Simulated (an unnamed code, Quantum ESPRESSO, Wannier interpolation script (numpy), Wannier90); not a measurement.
**TaSe2: spin Hall conductivity from Wannier functions**

Wanted: a Wannier model of TaSe2 with spin–orbit coupling and its spin Hall conductivity.

Program: the unnamed code. Level of theory: PBE with U = 5 eV on Ta, plane waves, spinors with spin–orbit coupling; Wannier interpolation. Results are calculated unless marked as measured.

## Step 1: The starting structure

It takes space group P-3m1 (No. 164, trigonal). Conventional cell: a = 3.510 Å, b = 3.510 Å, c = 6.600 Å, α = 90.00°, β = 90.00°, γ = 120.00°. Nearest to Ta lie 6 Se at 2.60 Å. Nearest to Se lie 3 Ta at 2.60 Å. Farther neighbours and most contacts between anions are not listed.

The cell is taken from the Materials Project. The cell comes from a database of computed structures and need not be a phase that has been made.

## Step 2: The state with spin–orbit coupling

A spin Hall current needs spin–orbit coupling here, so the states are spinors from the start. The run fixes the density and the energy scale for the windows of the Wannier step. A path through the zone is solved too, as a test for the model.

Contents of input.yaml:

```yaml
crystal:
  lattice:
    - [3.5098476785, 0.0, 0.0]
    - [-1.7549238393, 3.039617253, 0.0]
    - [0.0, 0.0, 6.59959885]
  atoms:
    - { symbol: Ta, position: [0.0, 0.0, 0.0] }
    - { symbol: Se, position: [0.66666667, 0.33333333, 0.75339273] }
    - { symbol: Se, position: [0.33333333, 0.66666667, 0.24660727] }
kpoints:
  mp_grid: { grid: [7, 7, 3] }
  band_path:
    path:
      - [0.0, 0.0, 0.0]
      - [0.5, 0.0, 0.0]
      - [0.3333333333, 0.3333333333, 0.0]
      - [0.0, 0.0, 0.0]
      - [0.0, 0.0, 0.5]
      - [0.5, 0.0, 0.5]
    npoints: 15
scf:
  occupations: { method: fermi_dirac, width: 0.05 }
  n_extra_bands: 13
  max_iter: 120
hamiltonian:
  xc: pbe
  hubbard: { sites: [{ species: Ta, l: d, u_eff: 5.0 }], double_counting: fll }
magnetization:
  noncollinear: true
  spin_orbit: true
output:
  write_bands: true
  eigenvalues: true
checkpoint:
  write: ck
basis:
  ecutwfc: "700 eV"
```

Started as:

```
dft run input.yaml --threads 4 --pin off --max-ram 9216MiB --backend cpu --events-out ev --progress --plain --runs-dir out
```

Numbers of over 12 decimals in the logs are rounded to 6 here.

The log of the run:

```text
Ta: projections on atomic orbitals take those of the free atom [Kr 4d10 4f14] 5s2 5p6 5d3 6s2, of charge +0.00 (hamiltonian.pseudopotentials.projection_atoms); the dataset's partial waves leave at most 1.2e-6 of an orbital's norm unspanned inside its sphere
Se: projections on atomic orbitals take those of the free atom [Ar] 3d10 4s2 4p4, of charge +0.00 (hamiltonian.pseudopotentials.projection_atoms); the dataset's partial waves leave at most 1.8e-9 of an orbital's norm unspanned inside its sphere
scf.n_extra_bands = 13 over 45 filled bands (N_el = 45.0): the run solves 58 bands
Engine: dft, aarch64-unknown-linux-gnu
Pseudopotentials: kind: paw_fr
Pseudopotential: Ta, paw_fr, valence charge 13, recommended cutoff 420 eV (normal), Ta.paw#standard-fr
Pseudopotential: Se, paw_fr, valence charge 16, recommended cutoff 420 eV (normal), Se.paw#standard-fr
Functional definition: PBE
  parameter kappa = 0.804
  parameter beta = 0.066725
  exchange = pbe_x(kappa = kappa, mu = beta*pi^2/3)
  correlation = pbe_c(beta = beta)
non-collinear run that drives no moment, with spin-orbit: no starting moment large enough to seed its density (crystal.atoms[].spin), no starting occupations that ask for one, no magnetisation constraint and no magnetic field, so the semilocal B_xc is pinned to zero
Crystal: 3 atoms, lattice volume = 70.408 Å³
Basis set: ecut = 700 eV, 2975 PW (Γ)
Bands: 58, of which v1, the nominal top of the filled ones, is band 45 counted from 1 (44 counted from 0)
Symmetry: 12 space group operations + 12 with time reversal
Magnetic group: BNS 164.86 (UNI 1316), of the structure as read, at distance tolerance 4.1e-5 Å
k-points: 20 of 147
Projection manifold: j_resolved (fully-relativistic pseudo-atomic orbitals)
Non-local potential: Ta, projectors of the file, l = 0: 3, l = 1: 4, l = 2: 4, l = 3: 2
Non-local potential: Se, projectors of the file, l = 0: 2, l = 1: 4, l = 2: 6, l = 3: 2
PAW form: soft (Blöchl's): semilocal exchange-correlation on the pseudo side does not see the compensation charge
PAW one-centre angular grid: Ta, 590 points (default); XC on 64 Gauss nodes
PAW one-centre angular grid: Se, 590 points (default); XC on 96 Gauss nodes
Initial density: superposition of atomic densities (chi_scale 0.1, normalization cell, long waves kept (reshape's long-wave potential 0.14 eV rms))
Initial wavefunctions: pseudopotential atomic-orbital guess
Functional: x = pbe(κ = 0.804, μ = 0.219515), c = pbe(β = 0.066725)
SCF iter   1: F=—  HF=-20891.793048 eV  |F-HF|=—  |Δ(HF+E_count)|=         —  Δρ=6.64e-2  dr2=1.38e1  dr2_m=0.00e0 (ungated)  ethr=3.10e-3  |M|=0.00e0 ∫|m|=0.00e0 μB  |m|>n=0.0e0 m-floor=0.0e0 τ_xc=0.0e0  β_m=0.30  ⟨swp⟩=6.5  Hψ=5155  notcnv=0  defer=34
preconditioner: auto → Kerker (q_TF=auto, 2.532 Å⁻¹)  [metal: Δε(μ)=0.032 eV  Ē_g=8.986 eV  σ=0.050 eV  W_gap=0.16  n_scr=22 (ndim 8)  ℏωp=18.2 eV  f_vac=0.053  D(μ)=3.24/eV (n_scr^D=36)]
spin=Noncollinear: Kerker preconditioning applied to the charge; magnetization (m_x, m_y, m_z) channels mix plain (no charge-response kernel on spin).
SCF iter   2: F=—  HF=-20891.020777 eV  |F-HF|=—  |Δ(HF+E_count)|=   7.72e-1  Δρ=4.52e-2  dr2=7.24e0  dr2_m=0.00e0 (ungated)  ethr=3.10e-3  |M|=0.00e0 ∫|m|=0.00e0 μB  |m|>n=0.0e0 m-floor=0.0e0 τ_xc=0.0e0  β_m=0.56  ⟨swp⟩=2.4  Hψ=1537  notcnv=0  defer=76
SCF iter   3: F=—  HF=-20889.964759 eV  |F-HF|=—  |Δ(HF+E_count)|=    1.06e0  Δρ=1.48e-2  dr2=8.04e-1  dr2_m=0.00e0 (ungated)  ethr=3.10e-3  |M|=0.00e0 ∫|m|=0.00e0 μB  |m|>n=0.0e0 m-floor=0.0e0 τ_xc=0.0e0  β_m=0.73  ⟨swp⟩=3.1  Hψ=1669  notcnv=0  defer=76
SCF iter   4: F=—  HF=-20889.854406 eV  |F-HF|=—  |Δ(HF+E_count)|=   1.10e-1  Δρ=8.52e-3  dr2=1.22e-1  dr2_m=0.00e0 (ungated)  ethr=1.79e-3  |M|=0.00e0 ∫|m|=0.00e0 μB  |m|>n=0.0e0 m-floor=0.0e0 τ_xc=0.0e0  β_m=0.75  ⟨swp⟩=2.1  Hψ=1569  notcnv=0  defer=96
SCF iter   5: F=—  HF=-20889.830424 eV  |F-HF|=—  |Δ(HF+E_count)|=   2.40e-2  Δρ=3.55e-3  dr2=2.58e-2  dr2_m=0.00e0 (ungated)  ethr=2.71e-4  |M|=0.00e0 ∫|m|=0.00e0 μB  |m|>n=0.0e0 m-floor=0.0e0 τ_xc=0.0e0  β_m=0.87  ⟨swp⟩=2.6  Hψ=1867  notcnv=0  defer=100
SCF iter   6: F=—  HF=-20889.836373 eV  |F-HF|=—  |Δ(HF+E_count)|=   5.95e-3  Δρ=2.39e-3  dr2=1.05e-2  dr2_m=0.00e0 (ungated)  ethr=5.72e-5  |M|=0.00e0 ∫|m|=0.00e0 μB  |m|>n=0.0e0 m-floor=0.0e0 τ_xc=0.0e0  β_m=0.94  ⟨swp⟩=2.0  Hψ=1558  notcnv=0  defer=100
SCF iter   7: F=—  HF=-20889.836391 eV  |F-HF|=—  |Δ(HF+E_count)|=   1.78e-5  Δρ=7.83e-4  dr2=4.24e-4  dr2_m=0.00e0 (ungated)  ethr=2.34e-5  |M|=0.00e0 ∫|m|=0.00e0 μB  |m|>n=0.0e0 m-floor=0.0e0 τ_xc=0.0e0  β_m=0.97  ⟨swp⟩=2.0  Hψ=1468  notcnv=0  defer=100
SCF iter   8: F=—  HF=-20889.837276 eV  |F-HF|=—  |Δ(HF+E_count)|=   8.85e-4  Δρ=3.95e-4  dr2=1.34e-4  dr2_m=0.00e0 (ungated)  ethr=9.42e-7  |M|=0.00e0 ∫|m|=0.00e0 μB  |m|>n=0.0e0 m-floor=0.0e0 τ_xc=0.0e0  β_m=0.98  ⟨swp⟩=3.0  Hψ=1996  notcnv=0  defer=100
SCF iter   9: F=—  HF=-20889.837817 eV  |F-HF|=—  |Δ(HF+E_count)|=   5.41e-4  Δρ=2.40e-4  dr2=4.75e-5  dr2_m=0.00e0 (ungated)  ethr=2.97e-7  |M|=0.00e0 ∫|m|=0.00e0 μB  |m|>n=0.0e0 m-floor=0.0e0 τ_xc=0.0e0  β_m=0.99  ⟨swp⟩=2.6  Hψ=2042  notcnv=0  defer=100
SCF iter  10: F=—  HF=-20889.838247 eV  |F-HF|=—  |Δ(HF+E_count)|=   4.30e-4  Δρ=1.51e-4  dr2=1.25e-5  dr2_m=0.00e0 (ungated)  ethr=1.06e-7  |M|=0.00e0 ∫|m|=0.00e0 μB  |m|>n=0.0e0 m-floor=0.0e0 τ_xc=0.0e0  β_m=0.44  ⟨swp⟩=3.0  Hψ=2137  notcnv=0  defer=100
SCF iter  11: F=—  HF=-20889.838671 eV  |F-HF|=—  |Δ(HF+E_count)|=   4.24e-4  Δρ=1.17e-4  dr2=6.95e-6  dr2_m=0.00e0 (ungated)  ethr=2.77e-8  |M|=0.00e0 ∫|m|=0.00e0 μB  |m|>n=0.0e0 m-floor=0.0e0 τ_xc=0.0e0  β_m=0.25  ⟨swp⟩=2.7  Hψ=2058  notcnv=0  defer=100
SCF iter  12: F=—  HF=-20889.838979 eV  |F-HF|=—  |Δ(HF+E_count)|=   3.09e-4  Δρ=1.41e-4  dr2=1.07e-5  dr2_m=0.00e0 (ungated)  ethr=1.54e-8  |M|=0.00e0 ∫|m|=0.00e0 μB  |m|>n=0.0e0 m-floor=0.0e0 τ_xc=0.0e0  β_m=0.50  ⟨swp⟩=3.0  Hψ=2246  notcnv=0  defer=100
SCF iter  13: F=—  HF=-20889.839221 eV  |F-HF|=—  |Δ(HF+E_count)|=   2.41e-4  Δρ=1.32e-4  dr2=1.23e-5  dr2_m=0.00e0 (ungated)  ethr=1.54e-8  |M|=0.00e0 ∫|m|=0.00e0 μB  |m|>n=0.0e0 m-floor=0.0e0 τ_xc=0.0e0  β_m=0.92  ⟨swp⟩=3.2  Hψ=2298  notcnv=0  defer=100
SCF iter  14: F=—  HF=-20889.839237 eV  |F-HF|=—  |Δ(HF+E_count)|=   1.62e-5  Δρ=4.40e-5  dr2=1.71e-6  dr2_m=0.00e0 (ungated)  ethr=1.54e-8  |M|=0.00e0 ∫|m|=0.00e0 μB  |m|>n=0.0e0 m-floor=0.0e0 τ_xc=0.0e0  β_m=0.96  ⟨swp⟩=3.0  Hψ=2223  notcnv=0  defer=100
SCF iter  15: F=—  HF=-20889.839255 eV  |F-HF|=—  |Δ(HF+E_count)|=   1.81e-5  Δρ=2.56e-5  dr2=4.78e-7  dr2_m=0.00e0 (ungated)  ethr=3.79e-9  |M|=0.00e0 ∫|m|=0.00e0 μB  |m|>n=0.0e0 m-floor=0.0e0 τ_xc=0.0e0  β_m=0.98  ⟨swp⟩=2.0  Hψ=1909  notcnv=0  defer=100
SCF iter  16: F=—  HF=-20889.839274 eV  |F-HF|=—  |Δ(HF+E_count)|=   1.86e-5  Δρ=1.14e-5  dr2=9.46e-8  dr2_m=0.00e0 (ungated)  ethr=2.22e-10  |M|=0.00e0 ∫|m|=0.00e0 μB  |m|>n=0.0e0 m-floor=0.0e0 τ_xc=0.0e0  β_m=0.98  ⟨swp⟩=9.9  Hψ=5081  notcnv=0
SCF iter  17: F=-20889.839279 eV  HF=-20889.839279 eV  |F-HF|=1.92e-8  |Δ(HF+E_count)|=   5.25e-6  Δρ=3.39e-6  dr2=1.30e-8  dr2_m=0.00e0 (ungated)  ethr=2.10e-10  |M|=0.00e0 ∫|m|=0.00e0 μB  |m|>n=0.0e0 m-floor=0.0e0 τ_xc=0.0e0  ⟨swp⟩=5.3  Hψ=3819  notcnv=0
SCF 1 converged in 17 iterations: F = -20889.839279 eV  dr2 = 1.30e-8
  greatest PAW one-centre occupation: 0.999 electrons in one spin orbital (limit 2), on the Ta atom at site 0 (counted from 0), in its partial waves of l = 0
NSCF: frozen V_eff on 76 k-points
SCF converged after 17 iterations
Magnetization: |M| = 0.0000 μB,  M = (+0.0000, +0.0000, +0.0000) μB
Absolute magnetization: 0.0000 μB (∫|m|)
  site 0: m = (+0.0000, +0.0000, +0.0000) μB, |m| = 0.0000 μB  (R = 1.07 Å)
  site 1: m = (+0.0000, +0.0000, +0.0000) μB, |m| = 0.0000 μB  (R = 1.07 Å)
  site 2: m = (+0.0000, +0.0000, +0.0000) μB, |m| = 0.0000 μB  (R = 1.07 Å)
Free energy (F): -20889.839279 eV
Harris-Foulkes:  -20889.839279 eV  (|F-HF|=1.92e-8)
Internal energy: -20889.820888 eV  (E = F + TS)
E sigma→0 (E₀):  -20889.830083 eV
Entropy (-TS):   -0.018391 eV (-6.130 meV/atom)
Fermi energy:    11.085754 eV
--- Per-component energies (eV) ---
  E_band       = -918.914611
  E_kinetic    = 603.050055
  E_local      = -5998.344374  (includes V_loc(G=0)·N_el)
  E_nonlocal   = -1180.804567
  E_hartree    = 2865.067575
  E_xc         = -427.267990
  E_vxc        = -401.091161  (∫ρ·V_xc dr)
  E_hubbard    = 5.699651  (on-site DFT+U / exact-exchange correction)
  E_vhub       = 2.051146  (the Hubbard potential's part of the band-sum identity)
  E_paw        = -12238.734132  (= ΣΔE_a)
  E_vpaw       = 326.091020  (= ΣTr[D̂ρ^β])
  E_aug_tail   = -0.000118  (compensation charges beyond the density's cutoff)
  E_ewald      = -4518.486989
  E_smearing   = -0.018391  (= −TS)
  E_closure    = -0.000000  (closes the sum)
  Σ components = -20889.839279   (vs F -20889.839279, Δ=0.00e0)
--- Hubbard shell moments (per corrected site; Tr N, ν in electrons; μ in μ_B) ---
  shell 0: Tr N=3.7392  μ_S=(+0.0000, -0.0000, +0.0000)  μ_L=(-0.0000, -0.0000, +0.0000)  μ=(+0.0000, -0.0000, +0.0000)  ν=0.1515 (axis n/a)
--- Band table (eV; the first three rows and the last of 20) ---
  k-point 0: bands = [... 41 lower, 10.5229, 10.5754, 10.5754, 10.8507, 10.8507, 11.3428, 11.3428, 11.7058, ... 9 higher]
  k-point 1: bands = [... 41 lower, 10.4072, 10.7809, 10.7809, 10.8198, 10.8198, 11.3367, 11.3367, 12.1051, ... 9 higher]
  k-point 2: bands = [... 41 lower, 9.5353, 9.8774, 9.8774, 10.9108, 10.9108, 11.8093, 11.8093, 12.2884, ... 9 higher]
  k-point 19: bands = [... 41 lower, 7.5760, 7.8484, 7.8484, 11.8270, 11.8270, 12.2558, 12.2558, 13.3209, ... 9 higher]
Occupation matrices written to <dir>
```

Elapsed: 35 s, on 4 threads of Arm Neoverse V2, shared host; peak memory 1.6 GiB; 2.3 min of CPU time.

Numbers from this step:

```yaml
fermi_energy: 11.09 eV
```

The run, held to time reversal, converged; its Fermi energy lies at 11.09 eV on this program's zero.

## Step 3: Wannier functions

The dense sums are done on a tight-binding model made from this coarse mesh. The frozen window covers the Fermi energy, where the model has to be best; the outer window reaches high to give the trial orbitals states to project on.

Trial orbitals: Ta 6s, Ta 5d, Se 4s and Se 4p (28 spinor functions). The windows are counted from the Fermi energy of the run before: outer to 11.4 eV above it, frozen to 3.0 eV.

input.yaml, the sections that differ from step 2:

```yaml
kpoints:
  mp_grid: { grid: [7, 7, 3] }
checkpoint:
  read: ck
output:
  wannier:
    kmesh: [5, 5, 3]
    projections:
      - { species: Ta, l: s, shell: 6 }
      - { species: Ta, l: d, shell: 5 }
      - { species: Se, l: s, shell: 4 }
      - { species: Se, l: p, shell: 4 }
    seedname: w
    disentanglement: { window: [-4.03, 22.52], frozen_window: [-4.03, 14.09] }
# crystal, scf, hamiltonian, magnetization, basis: as in step 2
```

The log of the run:

```text
[...]
Crystal: 3 atoms, lattice volume = 70.408 Å³
Basis set: ecut = 700 eV, 2975 PW (Γ)
Bands: 58, of which v1, the nominal top of the filled ones, is band 45 counted from 1 (44 counted from 0)
Symmetry: 12 space group operations + 12 with time reversal
[...]
k-points: 20 of 147
Projection manifold: j_resolved (fully-relativistic pseudo-atomic orbitals)
[...]
Stability of the state it starts from, as read at its close in the noncollinear treatment: not read negative (Ritz values of 1 − χ₀K, real part plus size of imaginary part, from 0.12 to 0.33, by its mixing steps under the symmetry group of the SCF that read it)
[...]
iter 1 solved again at ethr=2.83e-7 eV; its pass at ethr=3.10e-3 eV (dr2=1.27e-4 eV) is discarded
SCF iter   1: F=—  HF=-20889.839236 eV  |F-HF|=—  |Δ(HF+E_count)|=         —  Δρ=3.31e-6  dr2=1.14e-8  dr2_m=0.00e0 (ungated)  ethr=2.83e-7  |M|=0.00e0 ∫|m|=0.00e0 μB  |m|>n=0.0e0 m-floor=0.0e0 τ_xc=0.0e0  β_m=0.30  ⟨swp⟩=3.6  Hψ=8074  notcnv=0
eigensolver tolerance schedule: the retry pair's looser diagonalisation over-reported the residual by 11199.66 of it (diagonalisation noise at an unbounded share of the residual, at the tolerance the schedule requests for it); recorded, not acted on — ethr = c·dr2/N_el stays at c = 1.0e-1
[...]
SCF iter   2: F=—  HF=-20889.839279 eV  |F-HF|=—  |Δ(HF+E_count)|=   4.28e-5  Δρ=2.79e-6  dr2=9.36e-9  dr2_m=0.00e0 (ungated)  ethr=2.53e-11  |M|=0.00e0 ∫|m|=0.00e0 μB  |m|>n=0.0e0 m-floor=0.0e0 τ_xc=0.0e0  β_m=0.65  ⟨swp⟩=7.3  Hψ=4202  notcnv=0
SCF iter   3: F=-20889.839279 eV  HF=-20889.839279 eV  |F-HF|=6.01e-9  |Δ(HF+E_count)|=   4.92e-8  Δρ=1.86e-6  dr2=2.44e-9  dr2_m=0.00e0 (ungated)  ethr=2.08e-11  |M|=0.00e0 ∫|m|=0.00e0 μB  |m|>n=0.0e0 m-floor=0.0e0 τ_xc=0.0e0  ⟨swp⟩=1.0  Hψ=2716  notcnv=0
SCF 1 converged in 3 iterations: F = -20889.839279 eV  dr2 = 2.44e-9
[...]
NSCF: frozen V_eff on 15 k-points
the Wannier pass solved 15 of the 75 points of its mesh, and has the states at the others by symmetry: states obtained by the crystal's operations at points that were solved too leave a residual of 4.90e-13 eV (read by the count's bands and the next), within 8.33e-6 eV
[...]
SCF converged after 3 iterations
Magnetization: |M| = 0.0000 μB,  M = (+0.0000, +0.0000, +0.0000) μB
Absolute magnetization: 0.0000 μB (∫|m|)
  site 0: m = (+0.0000, +0.0000, +0.0000) μB, |m| = 0.0000 μB  (R = 1.07 Å)
  site 1: m = (+0.0000, +0.0000, +0.0000) μB, |m| = 0.0000 μB  (R = 1.07 Å)
  site 2: m = (+0.0000, +0.0000, +0.0000) μB, |m| = 0.0000 μB  (R = 1.07 Å)
Free energy (F): -20889.839279 eV
[...]
Internal energy: -20889.820888 eV  (E = F + TS)
E sigma→0 (E₀):  -20889.830084 eV
Entropy (-TS):   -0.018390 eV (-6.130 meV/atom)
Fermi energy:    11.085770 eV
[...]
--- Hubbard shell moments (per corrected site; Tr N, ν in electrons; μ in μ_B) ---
  shell 0: Tr N=3.7392  μ_S=(+0.0000, -0.0000, -0.0000)  μ_L=(-0.0000, +0.0000, -0.0000)  μ=(-0.0000, +0.0000, -0.0000)  ν=0.1515 (axis n/a)
--- Band table (eV; the first three rows and the last of 20) ---
  k-point 0: bands = [... 41 lower, 10.5229, 10.5752, 10.5752, 10.8508, 10.8508, 11.3431, 11.3431, 11.7056, ... 9 higher]
  k-point 1: bands = [... 41 lower, 10.4072, 10.7809, 10.7809, 10.8195, 10.8195, 11.3371, 11.3371, 12.1050, ... 9 higher]
  k-point 2: bands = [... 41 lower, 9.5353, 9.8774, 9.8774, 10.9108, 10.9108, 11.8094, 11.8094, 12.2883, ... 9 higher]
  k-point 19: bands = [... 41 lower, 7.5760, 7.8484, 7.8484, 11.8271, 11.8271, 12.2558, 12.2558, 13.3209, ... 9 higher]
Occupation matrices written to <dir>
```

Wall time 28 s (4 threads); peak memory 1.3 GiB; 1.7 min of CPU time.

The run wrote the overlaps, projections and energies for the next step.

[end of part 1 of 2]

[Logs and program files are shortened in this print: banners, set-up blocks, solver, clock and traceback lines can be left out without a mark of their own.]

[Logs are printed without paths, hosts, clocks, repeated set-up lines and the standing remarks that a program may print on its own settings, such as how far it seeks lower states.]

[Hosts, paths, dates, database ids (printed as entryN), source tags and the programs' standing remarks are cut or masked in the printed files.]

[Where a cell is said to come from a database of computed structures, the database is the Materials Project.]

[Lattice constants of own cells that a recipe calls measured were typed without a cited source.]

[This study's Quantum ESPRESSO runs used version 7.5.]
